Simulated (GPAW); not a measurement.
# Calculated records

A GW chain in GPAW: PbSe (Fmm2). The structure is orthorhombic, space group Fmm2 (No. 42). Conventional cell: a = 6.236 Å, b = 24.002 Å, c = 6.251 Å, α = 90.00°, β = 90.00°, γ = 90.00°. Pb has 5 Se at 2.83 to 3.21 Å nearest. Nearest to Se lie 5 Pb at 2.83 to 3.21 Å. Farther neighbours and most contacts between anions are not listed. The calculation used DFT, LDA, plane waves, PAW (and 1 further level or step) in GPAW 26.7.0, with cutoff 450 eV, GPAW PAW setups 1.2.1 data release, 2×2×2 k-mesh, nbands 390 in one of its runs. The LDA gap is 1.57 eV, direct, the G0W0 gap on the mesh is 2.84 eV and the GW settings are 2×2×2 mesh, 176 bands, screening to 48 eV, Godby-Needs plasmon pole. The known limits are not at the basis limit; no spin-orbit coupling; coarse k mesh. It took 3 runs, 6.4 min in all on 4 MPI ranks of Intel Xeon 6975P-C (Granite Rapids), shared host (the runs of this entry). G0W0 moves the gap on the mesh from 1.57 eV to 2.84 eV (+1.27 eV), with Z of 0.79 and 0.81 at the edges. Only 2 of the mesh's irreducible points were corrected, so a valley elsewhere could overtake. The cell and positions are those that the Materials Project relaxed with its own functionals (PBE, PBE+U or r2SCAN), kept fixed. This is not the form that PbSe usually takes at ambient conditions. Limits: no spin-orbit coupling. Bands and cutoff are finite, so the gap is not at the basis limit. The miss can reach some tenths of an eV and take either sign; the mesh is an error of its own. The 2×2×2 mesh is coarse for this cell, which bears on the long-range parts of exchange and screening. Mesh or cutoff lie under what a gap needs, so these runs test behaviour and cost; their gaps are not to be quoted.

```xyz
4
Lattice="0.0000 12.0008 3.1254 3.1182 0.0000 3.1254 3.1182 12.0008 0.0000" Properties=species:S:1:pos:R:3 pbc="T T T"
Pb    3.1182    4.6259    3.1129
Pb    3.1182   19.3757    3.1129
Se    3.1182   16.5472    3.0317
Se    3.1182    7.4544    3.0317
```

[Paths, hosts, dates, memory and timing lines, banners, echoed tables and standing remarks are left out of the program output.]

[Logs are printed without paths, hosts, clocks, repeated set-up lines and the standing remarks that a program may print on its own settings, such as how far it seeks lower states.]

[Runs of the session that timed out or met a known fault of the program may be left out.]

[Hosts, paths, dates, database ids (printed as entryN), source tags and the programs' standing remarks are cut or masked in the printed files.]
